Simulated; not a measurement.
**F on the H site in NaH: levels by PBEsol and G0W0**

Wanted: localised states, quasiparticle levels and excitons of F on the H site in NaH.

Program: an electronic-structure code. Level of theory: PBEsol, HSE06 and G0W0 in a supercell, plane waves, PAW. Results are calculated unless marked as measured.

## Step 1: Set-up

The cell holds 32 atoms: 16 Na, 1 F and 15 H. Cell: a = 8.452 Å, b = 8.452 Å, c = 8.452 Å, α = 109.5°, β = 109.5°, γ = 109.5°. It derives from NaH. Nearest the centre at fractional (0.500, 0.500, 0.500): F17 at 0.00 Å, Na2 at 2.40 Å, Na16 at 2.40 Å, Na5 at 2.40 Å, Na13 at 2.40 Å, Na4 at 2.40 Å, Na6 at 2.40 Å, H24 at 3.45 Å.

The structure was relaxed with PBEsol (ions only). The runs that relaxed it are not among those shown.

## Step 2: The perfect supercell: PBEsol

This step: DFT, PBEsol, plane waves, PAW; PAW set soft_1.

The input, input.yaml:

```yaml
crystal:
  lattice:
    - [-4.88, 4.88, 4.88]
    - [4.88, -4.88, 4.88]
    - [4.88, 4.88, -4.88]
  atoms:
    - { symbol: Na, position: [0.0, 0.0, 0.0] }
    - { symbol: Na, position: [0.25, 0.25, 0.5] }
    - { symbol: Na, position: [0.5, 0.5, 0.0] }
    - { symbol: Na, position: [0.75, 0.75, 0.5] }
    - { symbol: Na, position: [0.25, 0.5, 0.25] }
    - { symbol: Na, position: [0.5, 0.75, 0.75] }
    - { symbol: Na, position: [0.75, 0.0, 0.25] }
    - { symbol: Na, position: [0.0, 0.25, 0.75] }
    - { symbol: Na, position: [0.5, 0.0, 0.5] }
    - { symbol: Na, position: [0.75, 0.25, 0.0] }
    - { symbol: Na, position: [0.0, 0.5, 0.5] }
    - { symbol: Na, position: [0.25, 0.75, 0.0] }
    - { symbol: Na, position: [0.75, 0.5, 0.75] }
    - { symbol: Na, position: [0.0, 0.75, 0.25] }
    - { symbol: Na, position: [0.25, 0.0, 0.75] }
    - { symbol: Na, position: [0.5, 0.25, 0.25] }
    - { symbol: H, position: [0.5, 0.5, 0.5] }
    - { symbol: H, position: [0.75, 0.75, 0.0] }
    - { symbol: H, position: [0.0, 0.0, 0.5] }
    - { symbol: H, position: [0.25, 0.25, 0.0] }
    - { symbol: H, position: [0.75, 0.0, 0.75] }
    - { symbol: H, position: [0.0, 0.25, 0.25] }
    - { symbol: H, position: [0.25, 0.5, 0.75] }
    - { symbol: H, position: [0.5, 0.75, 0.25] }
    - { symbol: H, position: [0.0, 0.5, 0.0] }
    - { symbol: H, position: [0.25, 0.75, 0.5] }
    - { symbol: H, position: [0.5, 0.0, 0.0] }
    - { symbol: H, position: [0.75, 0.25, 0.5] }
    - { symbol: H, position: [0.25, 0.0, 0.25] }
    - { symbol: H, position: [0.5, 0.25, 0.75] }
    - { symbol: H, position: [0.75, 0.5, 0.25] }
    - { symbol: H, position: [0.0, 0.75, 0.75] }
kpoints:
  mp_grid: { grid: [2, 2, 2] }
hamiltonian:
  xc: pbesol
  pseudopotentials: { kind: paw, paw: { folder: soft_1 }, xc_functional: pbe }
scf:
  occupations: { method: fixed }
  n_extra_bands: 11
output:
  eigenvalues: true
```

Run with:

```
> dft run input.yaml --threads 4 --pin off --max-ram 17510MiB --backend cpu --events-out ev --progress --plain --runs-dir out
```

Numbers of over 12 decimals in the logs are rounded to 6 here.

What it wrote:

```text
scf.n_extra_bands = 11 over 80 filled bands (N_el = 160.0): the run solves 91 bands
Engine: dft, aarch64-unknown-linux-gnu
Pseudopotentials: kind: paw
Pseudopotential: Na, paw, valence charge 9, recommended cutoff 420 eV (normal), soft_1/Na.paw
Pseudopotential: H, paw, valence charge 1, recommended cutoff 420 eV (normal), soft_1/H.paw
Functional definition: PBEsol
  exchange = pbesol_x
  correlation = pbesol_c
[...]
E_core_change = 0.875101  (= ΣΔE_core)
  E_smearing   = -0.000000  (= −TS)
  E_closure    = 0.000000  (closes the sum)
  Σ components = -23870.454677   (vs F -23870.454677, Δ=0.00e0)
--- Band table (eV) ---
  k-point 0: bands = [... 76 lower, -0.5978, 0.4463, 0.4463, 0.4463, 4.9745, 4.9745, 4.9745, 6.2491, ... 7 higher]
  k-point 1: bands = [... 76 lower, 0.1202, 0.1202, 0.5041, 0.5041, 4.9051, 4.9051, 4.9051, 4.9052, ... 7 higher]
  k-point 2: bands = [... 76 lower, 0.6209, 0.6209, 0.6209, 0.6209, 4.1408, 4.1408, 4.1408, 4.1408, ... 7 higher]
[key lines of the parts left out:]
SCF converged after 7 iterations
Free energy (F): -23870.454677 eV
Fermi energy:    0.620931 eV
```

Run time: 1.2 s. Hardware: 4 threads of Arm Neoverse V2, shared host; peak memory 0.8 GiB.

Numbers from this step:

- gap: 3.520 eV
- valence top at: k = (-0.500, -0.500, -0.500)
- conduction bottom at: k = (-0.500, -0.500, -0.500)
- least direct gap: 3.520 eV

In a supercell the zone is folded, so edges from different points of the primitive zone can meet at one k.

## Step 3: The perfect supercell: G0W0

Now the one-shot GW correction: screening in the RPA, then the self-energy of the levels asked for. This step takes PAW set soft_1 files.

This step: G0W0 on PBEsol, plane waves, PAW; PAW set soft_1.

Edit input.yaml of step 2 so:

```diff
@@ -45,4 +45,6 @@
   occupations: { method: fixed }
-  n_extra_bands: 11
-output:
-  eigenvalues: true
+gw:
+  n_empty_bands: 553
+  ecut_chi: 90.0
+  qp_bands: [v5, c5]
+  screening: { model: contour_deformation }
```

What it wrote:

```text
[...]
Crystal: 32 atoms, lattice volume = 464.857 Å³
Basis set: ecut = 420 eV, 8949 PW (Γ)
Bands: 112, of which v1, the nominal top of the filled ones, is band 80 counted from 1 (79 counted from 0)
Symmetry: 768 space group operations
[...]
k-points: 3 of 8
[...]
0    83      4.9745    -3.9691    -3.1869    -7.9164  0.7992     5.7448     5.7350  root
[...]
2    82      4.1408    -3.5462    -3.1531    -7.4779  0.8063     4.9288     4.9195  root
     2    83      4.1408    -3.5462    -3.1531    -7.4779  0.8063     4.9288     4.9195  root
     2    84      4.1408    -3.5462    -3.1531    -7.4779  0.8063     4.9288     4.9195  root
     2    85      6.3490    -3.3683    -3.5108    -7.6618  0.7866     7.1446     7.1317  root
[key lines of the parts left out:]
SCF converged after 7 iterations
Free energy (F): -23870.454677 eV
Fermi energy:    0.620923 eV
```

Elapsed: 2.7 min, on 4 threads; peak memory 3.8 GiB.

This step gave:

```
bands summed                                 : 633
RPA ε∞ on this mesh (eigenvalues)            : 3.092, 3.092, 3.092
plane waves in the screening matrix          : 935
G0W0 gap on the mesh                         : 5.672 eV
k of the valence top                         : -0.5, -0.5, -0.5
k of the conduction bottom                   : -0.5, -0.5, -0.5
starting gap on the mesh                     : 3.520 eV
least direct G0W0 gap on the computed points : 5.672 eV
```

The gap on the mesh goes from 3.52 eV to 5.67 eV, a correction of +2.15 eV. Between the two edge states, bare exchange in place of the xc potential would open the gap by 7.61 eV, and correlation takes back 5.46 eV.

## Step 4: The perfect supercell: HSE06

The screened hybrid is the usual rung above semilocal functionals: a quarter of exact exchange, cut off beyond a few ångström.

This step: DFT, HSE06, plane waves, PAW; PAW set soft_1.

Edit input.yaml of step 3 so:

```diff
@@ -41,10 +41,8 @@
 hamiltonian:
-  xc: pbesol
-  pseudopotentials: { kind: paw, paw: { folder: soft_1 }, xc_functional: pbe }
+  xc: hse06
+  pseudopotentials: { kind: paw, paw: { folder: soft_1 } }
 scf:
   occupations: { method: fixed }
-gw:
-  n_empty_bands: 553
-  ecut_chi: 90.0
-  qp_bands: [v5, c5]
-  screening: { model: contour_deformation }
+  n_extra_bands: 7
+output:
+  eigenvalues: true
```

What it wrote:

```text
[...]
davidson cushion auto → on  (no smearing: the cushion is to keep the highest requested band from converging to the state above it; pin scf.eigensolver.cushion to override)
Crystal: 32 atoms, lattice volume = 464.857 Å³
Basis set: ecut = 420 eV, 8949 PW (Γ)
Bands: 87, of which v1, the nominal top of the filled ones, is band 80 counted from 1 (79 counted from 0)
Symmetry: 768 space group operations
[...]
k-points: 3 of 8
[...]
Free energy (F): -24046.377652 eV
Frozen-core exchange: fock
[...]
Internal energy: -24046.377652 eV  (E = F + TS)
E sigma→0 (E₀):  -24046.377652 eV
Fermi energy:    -0.137373 eV
[...]
--- Band table (eV) ---
  k-point 0: bands = [... 76 lower, -1.3817, -0.3118, -0.3118, -0.3118, 5.4560, 5.4560, 5.4560, 6.7550, ... 3 higher]
  k-point 1: bands = [... 76 lower, -0.6579, -0.6579, -0.2578, -0.2578, 5.4039, 5.4039, 5.4039, 5.4039, ... 3 higher]
  k-point 2: bands = [... 76 lower, -0.1374, -0.1374, -0.1374, -0.1374, 4.6081, 4.6081, 4.6081, 4.6081, ... 3 higher]
```

Wall time 33 s (4 threads); peak memory 3.2 GiB; 2 min of CPU time.

This step gave:

```yaml
gap: 4.745 eV
valence_top_at: k = (-0.500, -0.500, -0.500)
conduction_bottom_at: k = (-0.500, -0.500, -0.500)
least_direct_gap: 4.745 eV
```

The gap stands +1.23 eV against PBEsol.

## Step 5: Is the closed shell lowest? The triplet at this geometry

This step: DFT, PBEsol, plane waves, PAW; PAW set soft_1.

The input, input.yaml:

```yaml
crystal:
  lattice:
    - [-4.88, 4.88, 4.88]
    - [4.88, -4.88, 4.88]
    - [4.88, 4.88, -4.88]
  atoms:
    - { symbol: Na, position: [0.0, 0.0, 0.0] }
    - { symbol: Na, position: [0.2541148855, 0.2541148855, 0.5] }
    - { symbol: Na, position: [0.5, 0.5, 0.0] }
    - { symbol: Na, position: [0.7458851145, 0.7458851145, 0.5] }
    - { symbol: Na, position: [0.2541148855, 0.5, 0.2541148855] }
    - { symbol: Na, position: [0.5, 0.7458851145, 0.7458851145] }
    - { symbol: Na, position: [0.75, 0.0, 0.25] }
    - { symbol: Na, position: [0.0, 0.25, 0.75] }
    - { symbol: Na, position: [0.5, 0.0, 0.5] }
    - { symbol: Na, position: [0.75, 0.25, 0.0] }
    - { symbol: Na, position: [0.0, 0.5, 0.5] }
    - { symbol: Na, position: [0.25, 0.75, 0.0] }
    - { symbol: Na, position: [0.7458851145, 0.5, 0.7458851145] }
    - { symbol: Na, position: [0.0, 0.75, 0.25] }
    - { symbol: Na, position: [0.25, 0.0, 0.75] }
    - { symbol: Na, position: [0.5, 0.2541148855, 0.2541148855] }
    - { symbol: F, position: [0.5, 0.5, 0.5] }
    - { symbol: H, position: [0.7498755599, 0.7498755599, -0.0002488803] }
    - { symbol: H, position: [0.0, 0.0, 0.5] }
    - { symbol: H, position: [0.2501244401, 0.2501244401, 0.0002488803] }
    - { symbol: H, position: [0.7498755599, -0.0002488803, 0.7498755599] }
    - { symbol: H, position: [0.0002488803, 0.2501244401, 0.2501244401] }
    - { symbol: H, position: [0.2501244401, 0.5, 0.7498755599] }
    - { symbol: H, position: [0.5, 0.7498755599, 0.2501244401] }
    - { symbol: H, position: [0.0, 0.5, 0.0] }
    - { symbol: H, position: [0.2501244401, 0.7498755599, 0.5] }
    - { symbol: H, position: [0.5, 0.0, 0.0] }
    - { symbol: H, position: [0.7498755599, 0.2501244401, 0.5] }
    - { symbol: H, position: [0.2501244401, 0.0002488803, 0.2501244401] }
    - { symbol: H, position: [0.5, 0.2501244401, 0.7498755599] }
    - { symbol: H, position: [0.7498755599, 0.5, 0.2501244401] }
    - { symbol: H, position: [-0.0002488803, 0.7498755599, 0.7498755599] }
kpoints:
  mp_grid: { grid: [2, 2, 2] }
hamiltonian:
  xc: pbesol
  pseudopotentials: { kind: paw, paw: { folder: soft_1 }, xc_functional: pbe }
scf:
  occupations: { method: fermi_dirac, width: 0.01 }
  n_extra_bands: 14
output:
  eigenvalues: true
magnetization:
  spin_polarized: true
  initial_magnetization: 2.0
  spin_locking: { lock_magnetization: hard }
```

What it wrote:

```text
Warning: the band count 98 (scf.n_extra_bands) hosts the net moment |M| = 2.0000 μB (N_el = 166) but caps the reachable moment at 2·n_bands − N_el = 30.0000 μB, below the 116 bands that the automatic rule leaves for it — a moment growing past the seed, or the majority channel's smearing tail, pins there with fewer empty majority states than that count leaves; raise or omit scf.n_extra_bands unless the cap is intended
[...]
k-point 0 ↑: bands = [... 79 lower, -0.5308, 0.0945, 0.3333, 0.3333, 4.7240, 5.0867, 5.0867, 5.0867, ... 11 higher]
  k-point 1 ↑: bands = [... 79 lower, 0.0175, 0.0554, 0.3008, 0.3948, 4.8984, 4.9053, 4.9646, 5.0155, ... 11 higher]
  k-point 2 ↑: bands = [... 79 lower, 0.5029, 0.5029, 0.5137, 0.5137, 4.1332, 4.3692, 4.3692, 4.3692, ... 11 higher]
  k-point 2 ↓: bands = [... 79 lower, 0.7073, 0.7073, 0.7426, 0.7426, 4.2964, 4.5573, 4.5573, 4.5573, ... 11 higher]
[key lines of the parts left out:]
SCF converged after 12 iterations
Magnetization: 2.0000 μB (84.0000 up, 82.0000 down)
Free energy (F): -24653.461691 eV
Fermi energy:    2.751252 (↑ 4.890561, ↓ 0.611944) eV
```

The job ended after 4.3 s (4 threads; peak memory 1 GiB).

## Step 6: The defect cell: PBEsol

Edit input.yaml of step 5 so:

```diff
@@ -44,9 +44,17 @@
 scf:
-  occupations: { method: fermi_dirac, width: 0.01 }
-  n_extra_bands: 14
+  occupations: { method: fixed }
+  n_extra_bands: 11
 output:
   eigenvalues: true
-magnetization:
-  spin_polarized: true
-  initial_magnetization: 2.0
-  spin_locking: { lock_magnetization: hard }
+  band_densities:
+    - { bands: [v5, v5] }
+    - { bands: [v4, v4] }
+    - { bands: [v3, v3] }
+    - { bands: [v2, v2] }
+    - { bands: [v1, v1] }
+    - { bands: [c1, c1] }
+    - { bands: [c2, c2] }
+    - { bands: [c3, c3] }
+    - { bands: [c4, c4] }
+    - { bands: [c5, c5] }
+  volumetric_format: npy
```

What it wrote:

```text
[...]
Crystal: 32 atoms, lattice volume = 464.857 Å³
Basis set: ecut = 420 eV, 8949 PW (Γ)
Bands: 94, of which v1, the nominal top of the filled ones, is band 83 counted from 1 (82 counted from 0)
Symmetry: 48 space group operations
[...]
k-points: 3 of 8
[...]
SCF iter   1: F=—  HF=-24715.731870 eV  |F-HF|=—  |Δ(HF+E_count)|=         —  Δρ=2.33e-1  dr2=4.39e2  ethr=3.10e-3  ⟨swp⟩=5.0  Hψ=1065  notcnv=0  defer=10
[...]
SCF iter  12: F=-24657.399967 eV  HF=-24657.399967 eV  |F-HF|=1.23e-9  |Δ(HF+E_count)|=   2.85e-9  Δρ=8.36e-7  dr2=1.58e-9  ethr=1.90e-11  ⟨swp⟩=1.0  Hψ=758  notcnv=0
SCF 1 converged in 12 iterations: F = -24657.399967 eV  dr2 = 1.58e-9
[...]
SCF converged after 12 iterations
Free energy (F): -24657.399967 eV
[...]
Internal energy: -24657.399967 eV  (E = F + TS)
E sigma→0 (E₀):  -24657.399967 eV
Fermi energy:    0.780141 eV
[...]
--- Band table (eV) ---
  k-point 0: bands = [... 79 lower, -0.3330, 0.3558, 0.5684, 0.5684, 4.8215, 5.2384, 5.2384, 5.2384, ... 7 higher]
  k-point 1: bands = [... 79 lower, 0.2458, 0.3022, 0.5448, 0.6458, 5.0409, 5.0462, 5.0739, 5.1541, ... 7 higher]
  k-point 2: bands = [... 79 lower, 0.7429, 0.7429, 0.7801, 0.7801, 4.2645, 4.5072, 4.5072, 4.5072, ... 7 higher]
--- Band densities, each state counted as filled ---
  window                                       electrons  max residual (eV)  cut levels
  bands: [v5, v5]                               2.000000             5.7e-6           2
  bands: [v4, v4]                               2.000000             5.7e-6           2
  bands: [v3, v3]                               2.000000             2.6e-6           1
  bands: [v2, v2]                               2.000000             3.6e-6           2
  bands: [v1, v1]                               2.000000             3.6e-6           2
  bands: [c1, c1]                               2.000000             6.5e-5           0
  bands: [c2, c2]                               2.000000             3.7e-4           2
  bands: [c3, c3]                               2.000000             2.3e-6           2
  bands: [c4, c4]                               2.000000             2.3e-6           2
  bands: [c5, c5]                               2.000000             5.8e-7           1
```

Elapsed: 4.6 s, on 4 threads; peak memory 0.9 GiB.

This step gave:

* highest filled to lowest empty level: 3.484 eV
* highest filled level at: k = (-0.500, -0.500, -0.500)
* lowest empty level at: k = (-0.500, -0.500, -0.500)
* least direct gap: 3.484 eV

Levels on the run's own zero; densities are means over the k mesh. Frontier bands, by row:

| band | lowest (eV) | highest (eV) | share of its density within 3 A of the centre | share of the cell's volume | participation ratio |
| --- | --- | --- | --- | --- | --- |
| v5 | -0.333 | 0.7429 | 0.1895 | 0.2426 | 0.1642 |
| v4 | -0.333 | 0.7429 | 0.1433 | 0.2426 | 0.1641 |
| v3 | 0.3022 | 0.7429 | 0.1062 | 0.2426 | 0.1421 |
| v2 | 0.5448 | 0.7801 | 0.1173 | 0.2426 | 0.1751 |
| v1 | 0.5684 | 0.7801 | 0.1095 | 0.2426 | 0.1644 |
| c1 | 4.264 | 5.041 | 0.2193 | 0.2426 | 0.7637 |
| c2 | 4.507 | 5.238 | 0.1279 | 0.2426 | 0.6799 |
| c3 | 4.507 | 5.238 | 0.4406 | 0.2426 | 0.5696 |
| c4 | 4.507 | 5.238 | 0.1741 | 0.2426 | 0.753 |
| c5 | 5.438 | 6.371 | 0.2677 | 0.2426 | 0.7718 |

Band density in the ac plane at fractional y = 0.500, through the centre, with atoms of Na and F and H within 0.45 Å of it.

Ten steps, logarithmic in the rise over the least value, from '_' (0.00 Å⁻³) to '@' (0.12 Å⁻³), each cell a mean:
```
______________..______----..__......____________
__________....::::............::......__________
______..::----==--::........::::::....__________
______::--++++++++--::::::::::::....____________
____..--++##%%##**==--::::::::......::__________
__..::==**@@@@%%**==::::..........--==::__....__
__..::==**%%@@##++--::......______----..........
__..::==**##**++==::....____________......::....
__..::--==++====::..________________....::::::..
____..::------::..______....________..::::::..__
::......::::::..____..--==--..____....::::......
==::__..::::....____::++**==..____....::::....--
--......::::..______::++++--____....::::::....--
____..::::::..______..::::..____..::::--::....__
__..::::::....________________..::--====--::..__
....::::....________________..::==++****++--::__
............::..________....::==++##%%##++==::..
__......__--==::__........::--==**@@@@%%++--..__
__________::--......::::::::--++##%%@@##++--..__
______________....::::::::::--==******++--::____
____________....::::::......::--======--::..____
____________....::::....__....::::::::..________
____________........__..::..__........__________
______________....____--==::____________________
```
Columns run along a (8.5 Å), rows up along c (8.5 Å). Atoms in or near the plane, at fractional coordinates: Na at (0.50, 0.00), Na at (0.25, 0.25), Na at (0.00, 0.50), Na at (0.75, 0.75), F at (0.50, 0.50), H at (0.25, 0.75), H at (0.00, 0.00), H at (0.75, 0.25).

Band density in the ac plane at fractional y = 0.500, through the centre, with atoms of Na and F and H within 0.45 Å of it.

Ten steps, logarithmic in the rise over the least value, from '_' (0.00 Å⁻³) to '@' (0.12 Å⁻³), each cell a mean:
```
__________............--::..__........__________
________..::::::::....______..........__________
______..::--====--::..______........____________
____..::--++****++--::____........______________
__..::--++##%%##**==::..____....____..__________
....--==**@@@@%%**--::____________::--..____....
..::--++##%%%%##++--..____________::::____......
..::--==**##**++--::____________________........
....::--==++==--::..__________________..........
____..::----::....______....__________........__
::..__........______..--==--..__________..____..
==::________________::++**==..________________::
--..________________::++++--__________..______--
____......__________..::::..______..::::::......
__..........__________________..::----==--::....
..........__________________..::--++****++--::..
........__....______________..--++##%%##**==::..
......____::--..__________..::==**%%@@%%**==::..
__________..::..__..______..--++##%%@@##++--::..
________________......____..--==**##**++--::..__
______________........____..::--==++==--::..____
____________..........______..::------::..______
____________........__..::..__..::::....________
____________......____--==::__........__________
```
Columns run along a (8.5 Å), rows up along c (8.5 Å). Atoms in or near the plane, at fractional coordinates: Na at (0.50, 0.00), Na at (0.25, 0.25), Na at (0.00, 0.50), Na at (0.75, 0.75), F at (0.50, 0.50), H at (0.25, 0.75), H at (0.00, 0.00), H at (0.75, 0.25).

The triplet lies +3.94 eV from this closed shell.

(Continued in part 2 of 2.)

[Paths, hosts, dates, memory and timing lines, banners, echoed tables and standing remarks are left out of the program output.]

[Logs are printed without paths, hosts, clocks, repeated set-up lines and the standing remarks that a program may print on its own settings, such as how far it seeks lower states.]

[Runs of the session that timed out or met a known fault of the program may be left out.]

[Cells called generated may have been cut or substituted from an entry of the Crystallography Open Database or the Materials Project.]

[Hosts, paths, dates, database ids (printed as entryN), source tags and the programs' standing remarks are cut or masked in the printed files.]
